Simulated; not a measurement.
# Si3N4 (P6_3/m): O_N-Al_Si, q = 0, part 2 of 2

Aim: the structure, spin and electronic states of O_N-Al_Si in Si3N4 (P6_3/m) with charge 0. The model is a cell of 126 host atoms with 1 N and 1 Si taken out and 1 O and 1 Al put in.

Plane-wave PAW DFT, PBEsol; relaxation and single points of a defect supercell.

So far: The starting structure; Relaxation, PBEsol.

### 3. Levels and charges at this geometry

Level of this step: plane-wave PAW DFT, PBEsol; single point of a neutral defect supercell on the structure relaxed with PBEsol; PAW set soft_1.

Defect states can disperse in a cell of this size, so the energy is taken again at a 2×2×2 shifted mesh, on the relaxed structure. This run also reports how far each state near the gap is spread.

The sampling is now a 2×2×2 shifted mesh.

The input, q0.point/input.yaml:

```yaml
crystal:
  checkpoint: "../q0.relax.run"
  host: checkpoint
basis:
  ecutwfc: 420
  xc_grid: 2
hamiltonian:
  xc: pbesol
  pseudopotentials: { kind: paw, paw: { folder: soft_1 }, xc_functional: pbe }
kpoints:
  mp_grid: { grid: [2, 2, 2], shift: [0.5, 0.5, 0.5] }
scf:
  occupations: { method: fermi_dirac, width: 0.01 }
  max_iter: 60
output:
  forces: true
  eigenvalues: true
  charged_corrections:
    epsilon: [4.29, 4.29, 4.37]
    static_epsilon: [8.29, 8.29, 8.25]
    defect_position: [0.515065, 0.383521, 0.583333]
  eigenstates: { localisation: true }
  populations: true
  band_densities: [{ bands: [v1, v1] }, { bands: [c1, c1] }]
  write_density: true
  write_potential: true
  volumetric_format: npy
  elf: true
checkpoint:
  read: "../q0.relax.run"
  write: "../q0.point.run"
  compress: false
  write_wavefunctions: false
  write_every: 100000
```

Command:

```
$ dft run input.yaml --threads 4 --pin off --max-ram 15073MiB --backend cpu --events-out ev --progress --plain --runs-dir out
```

Numbers of over 12 decimals in the logs are rounded to 6 here.

The program printed:

```text
[...]
crystal.checkpoint: the structure is that of <dir>, a `relax` run, at its step 6: its result, under pbesol at a charge of 0 e; 126 atoms read, 0 with a starting moment; crystal.structure_sha256 for this input is
[...]
Crystal: 126 atoms, lattice volume = 1318.628 Å³
Basis set: ecut = 420 eV, 25805 PW (Γ), exchange–correlation on 180×180×120 points (8 copies of the dense FFT grid, shifted against one another)
Bands: 414, of which v1, the nominal top of the filled ones, is band 288 counted from 1 (287 counted from 0)
Symmetry: 1 space group operations
[...]
k-points: 4 of 8 (time reversal used)
[...]
SCF iter   4: F=-61049.357848 eV  HF=-61049.357848 eV  |F-HF|=2.39e-8  |Δ(HF+E_count)|=   6.02e-8  Δρ=1.04e-6  dr2=2.43e-8  ethr=1.74e-11  ⟨swp⟩=13.0  Hψ=11346  notcnv=0
SCF 1 converged in 4 iterations: F = -61049.357848 eV  dr2 = 2.43e-8
[...]
SCF converged after 4 iterations
Free energy (F): -61049.357848 eV
[...]
Internal energy: -61049.357848 eV  (E = F + TS)
E sigma→0 (E₀):  -61049.357848 eV
Fermi energy:    10.203894 eV
[...]
--- Forces (eV/Å), atoms counted from 1 ---
  atom   1  Si     0.00047736    -0.01374892    -0.00158434
  atom   2  Si    -0.00422166     0.00832277    -0.00316812
  [... 38 atoms left out ...]
  atom  41  N     -0.00029076    -0.00998381    -0.00149667
  [... 2 atoms left out ...]
  atom  44  Si    -0.01746346     0.01288077     0.00255152
  [... 11 atoms left out ...]
  atom  56  Al     0.00999498     0.01151742    -0.00126450
  [... 2 atoms left out ...]
  atom  59  Si     0.01482442     0.00581702     0.00397415
  [... 2 atoms left out ...]
  atom  62  N      0.00422278    -0.00020509    -0.00172183
  [... 11 atoms left out ...]
  atom  74  N      0.00145732    -0.00156557     0.00236600
  [... 8 atoms left out ...]
  atom  83  O     -0.00613883    -0.00833801    -0.00152859
  [... 17 atoms left out ...]
  atom 101  Si     0.01304275     0.00475724     0.00063079
  [... 14 atoms left out ...]
  atom 116  N      0.00016770    -0.00047614    -0.00150906
  [... 8 atoms left out ...]
  atom 125  N     -0.00186280    -0.00595438     0.00203388
  [... 1 atom left out ...]
  max |Σ_I F_I| component: 5.85e-6 eV/Å
--- Band table (eV) ---
[...]
[... further k-points left out ...]
--- Löwdin populations: 126 sites ---
  site symbol       q [e]
     0     Si      2.6450
     1     Si      2.6453
  [... 38 atoms left out ...]
    40      N      5.8994
  [... 2 atoms left out ...]
    43     Si      2.6479
  [... 11 atoms left out ...]
    55     Al      1.8513
  [... 2 atoms left out ...]
    58     Si      2.5804
  [... 2 atoms left out ...]
    61      N      5.9823
  [... 11 atoms left out ...]
    73      N      5.9753
  [... 8 atoms left out ...]
    82      O      6.6945
  [... 17 atoms left out ...]
   100     Si      2.5804
  [... 14 atoms left out ...]
   115      N      5.9754
  [... 8 atoms left out ...]
   124      N      5.8993
  [... 1 atom left out ...]
  spilling = 0.014001 (of n_electrons = 576.000000)
--- Band densities, each state counted as filled ---
  window                                       electrons  max residual (eV)  cut levels
  bands: [v1, v1]                               2.000000             1.9e-9           0
  bands: [c1, c1]                               2.000000             7.1e-5           0
```

It took 3 min on 4 threads of Arm Neoverse V2, shared host; peak memory 8.9 GiB; 12 min of CPU time.

Under PBEsol at a 2×2×2 shifted mesh the largest force component on this structure is 0.02 eV/Å.

From eigenstates.tsv, first k-point; energies on the run's zero. The participation number counts the atoms that a state is spread over, of 126; bands count from 0.

```csv
spin,band,energy (eV),occupation,participation,largest share on,share
both,282,7.588,2.00,30.7,N23,0.10
both,283,7.610,2.00,60.7,N105,0.03
both,284,7.755,2.00,28.2,N22,0.08
both,285,7.790,2.00,31.0,N62,0.07
both,286,7.846,2.00,56.0,N23,0.05
both,287,7.955,2.00,13.0,N62,0.21
both,288,12.396,0.00,20.3,Si59,0.11
both,289,12.653,0.00,100.0,Si5,0.02
both,290,12.704,0.00,103.6,Si96,0.02
both,291,12.743,0.00,80.4,Si59,0.04
both,292,12.943,0.00,67.6,Si9,0.03
```

Under PBEsol at the first k-point of a 2×2×2 shifted mesh, the highest filled state is spread over 13 of 126 atoms, and the lowest empty one, 4.44 eV above it, is spread over 20 of 126 atoms.

Löwdin populations of the atoms near the centre, and their excess over far atoms of the same element, which can also hold differences between inequivalent host sites (the log counts sites from 0):

```csv
atom,distance from the centre (Å),electrons,excess
Al56,0.96,1.851,-
O83,0.97,6.694,-
N62,2.22,5.982,0.078
N116,2.24,5.975,0.071
N74,2.24,5.975,0.071
Si101,2.39,2.580,-0.063
Si59,2.39,2.580,-0.063
Si44,2.96,2.648,0.004
```

Smooth density of the highest filled band in the ab plane at fractional z = 0.583, through the centre, with atoms of Si and Al and N and O within 0.45 Å of it.

Values in units of 1e-2 Å⁻³, 13 rows by 16 columns, each cell a mean:
```
0.0 0.0 0.0 0.0 0.0 0.0 0.0 0.0 0.0 0.0 0.2 0.0 0.0 0.0 0.0 0.0
0.0 0.0 0.0 0.0 0.0 0.0 0.0 0.0 0.0 0.0 0.0 0.0 0.0 0.0 0.0 0.0
0.0 0.0 0.0 0.2 0.2 0.0 0.0 0.0 0.1 0.1 0.0 0.0 0.0 0.0 0.1 0.0
0.1 0.0 0.0 0.1 0.1 0.0 0.0 0.1 0.2 0.1 0.0 0.0 0.0 0.0 0.0 0.0
0.2 0.0 0.0 0.0 0.0 0.0 0.0 0.0 0.0 0.0 0.0 0.0 0.0 0.0 0.0 0.1
0.0 0.0 0.0 0.0 0.0 0.0 0.0 0.0 0.0 0.0 0.0 0.0 0.0 0.0 0.0 0.0
0.0 0.0 0.0 0.2 0.1 0.0 0.0 0.0 0.0 0.1 0.0 0.0 0.0 0.0 0.0 0.0
0.0 0.0 0.1 0.2 0.0 0.4 0.1 0.0 0.0 0.0 0.0 0.0 0.0 0.1 0.1 0.0
0.0 0.0 0.0 0.0 0.9 6.2 0.4 0.0 0.0 0.0 0.0 0.0 0.0 0.0 0.0 0.0
0.0 0.0 0.0 0.1 0.4 0.3 0.0 0.0 0.0 0.0 0.0 0.0 0.0 0.0 0.0 0.0
0.0 0.0 0.0 0.0 0.0 0.0 0.0 0.0 0.2 0.4 0.0 0.0 0.0 0.0 0.1 0.0
0.0 0.0 0.2 0.5 0.3 0.0 0.0 0.0 0.5 0.2 0.0 0.0 0.0 0.1 0.4 0.2
0.0 0.0 0.2 0.1 0.0 0.0 0.0 0.0 0.1 0.0 0.3 0.1 0.0 0.0 0.0 0.0
```
Columns run along a (13.2 Å), rows up along b (13.2 Å). Atoms in or near the plane, at fractional coordinates: Si at (0.02, 0.81), Si at (0.35, 0.47), Si at (0.69, 0.14), Si at (0.19, 0.21), Si at (0.53, 0.88), Si at (0.86, 0.55), Si at (0.12, 0.65), Al at (0.45, 0.31), Si at (0.79, 0.98), N at (0.00, 0.67), N at (0.33, 0.34), N at (0.67, 0.00), N at (0.21, 0.46), N at (0.55, 0.12) and more.

Smooth density of the lowest empty band in the ab plane at fractional z = 0.583, through the centre, with atoms of Si and Al and N and O within 0.45 Å of it.

Ten steps, logarithmic in the rise over the least value, from '0' (0.00 Å⁻³) to '9' (0.23 Å⁻³), each cell a mean:
```
0000000000000000000000000000001110000
0000000000000000000000000000000000000
0000000000000000000000000000000000000
0000000000000000001110000001110000000
0000000012100000011101100011110011000
0000000000000000001123101122100000000
0000000000000000000011112211000000000
0000000000000000000011221100000000000
0000000000000000000111100011100000000
0000000000000000000000012333101110000
0000000000000000000000012332134310000
0000000000000000011015762110355310000
0000000000000000111169972001344100000
0000000000000000221267630000110221000
0000000000001210232111011000001201110
0000000001103420122322110000000011100
0000001122113310001111100000000011000
0000001221001110000000000000000000000
0000000000000111110000000000000000000
0000000000000111110000000000000000000
0000000000000011100000000000000000100
0000000000000000000110000000000013210
0000000000000000000000000000000000000
0000000000000000000000000000000000000
```
Columns run along a (13.2 Å), rows up along b (13.2 Å). Atoms in or near the plane, at fractional coordinates: Si at (0.02, 0.81), Si at (0.35, 0.47), Si at (0.69, 0.14), Si at (0.19, 0.21), Si at (0.53, 0.88), Si at (0.86, 0.55), Si at (0.12, 0.65), Al at (0.45, 0.31), Si at (0.79, 0.98), N at (0.00, 0.67), N at (0.33, 0.34), N at (0.67, 0.00), N at (0.21, 0.46), N at (0.55, 0.12) and more.

ELF in the ab plane at fractional z = 0.583, through the centre, with atoms of Si and Al and N and O within 0.45 Å of it. It is the smooth field of the valence electrons, not physical close to the nuclei.

Ten even steps from '0' (0.00) to '9' (0.88), each cell a mean:
```
0000011100000000000126985796331210000
0001000000000000012127986642222100111
2222210012332100122323421112211024664
2122201478875201222467641000001588997
2212115873685101236998973000026844895
5763138955873000379626851000158757963
9985359998630001589767410000148986348
3797235653100001467752000000023321476
6983322210000000011110000000000014895
6522221001210000000000000000012226997
1122210147753222210001233100122232431
0000014789983122210158887200221357752
0000158537963322101696687100125998984
0001378679635764114997883000259824872
0000378863489987315887520001489767620
0000122114762698201221000001367763100
0000000148966982100000000000011110000
0000122248976520001000111000000000000
2101222323321001110025653222210001233
4101212577641000002689985222210158887
3001248988972000137736984322102795478
1001489427840000268658853675215985786
0002698677300000268985369987437999852
0002567642000000134311574389523554200
```
Columns run along a (13.2 Å), rows up along b (13.2 Å). Atoms in or near the plane, at fractional coordinates: Si at (0.02, 0.81), Si at (0.35, 0.47), Si at (0.69, 0.14), Si at (0.19, 0.21), Si at (0.53, 0.88), Si at (0.86, 0.55), Si at (0.12, 0.65), Al at (0.45, 0.31), Si at (0.79, 0.98), N at (0.00, 0.67), N at (0.33, 0.34), N at (0.67, 0.00), N at (0.21, 0.46), N at (0.55, 0.12) and more.

### 4. Summary of results

* charge: 0
* total moment: none, the run has no spin polarisation
* energy gained in the first finished relaxation of this state as set up: 5.82 eV, from the randomly displaced start
* largest displacement from the ideal sites: 0.10 Å
* atoms nearest to the centre: Al 0.96, O 0.97, N 2.22, N 2.24, N 2.24, Si 2.39, Si 2.39 Å
* highest filled state at the first k-point: spread over 13 of 126 atoms
* lowest empty state at the first k-point: 4.44 eV above it, spread over 20 of 126 atoms

At charge 0 the cell relaxes by 5.82 eV from its start (a figure that depends in part on that start) in its first finished relaxation; after the last one (PBEsol) atoms stand up to 0.10 Å from the ideal sites; at the first k-point the highest filled state is spread over 13 of 126 atoms and the lowest empty one lies 4.44 eV above it. place-levels (PBEsol) holds charge 0 at 0 μB, and puts (+1/0) at 0.00 eV (with band filling) and (0/−1) at 4.28 eV above the valence top, with a gap of 4.19 eV. The energy fell by 5.817 eV from the randomly displaced start; against the sites as typed, N116 ends farthest off, by 0.10 Å, once the mean shift is taken out. What this leaves open: the images are only 8.7 Å apart; PBEsol makes the gap too small and tends to spread out bound carriers.

[Logs are printed without paths, hosts, clocks, repeated set-up lines and the standing remarks that a program may print on its own settings, such as how far it seeks lower states.]

[Hosts, paths, dates, database ids (printed as entryN), source tags and the programs' standing remarks are cut or masked in the printed files.]

[A defect's name tells the site on which it was built; relaxed atoms can leave that site.]

[For some hosts the program warned that the k-mesh of the response run may be too coarse for force constants and the static dielectric constant; such warnings are not shown here.]
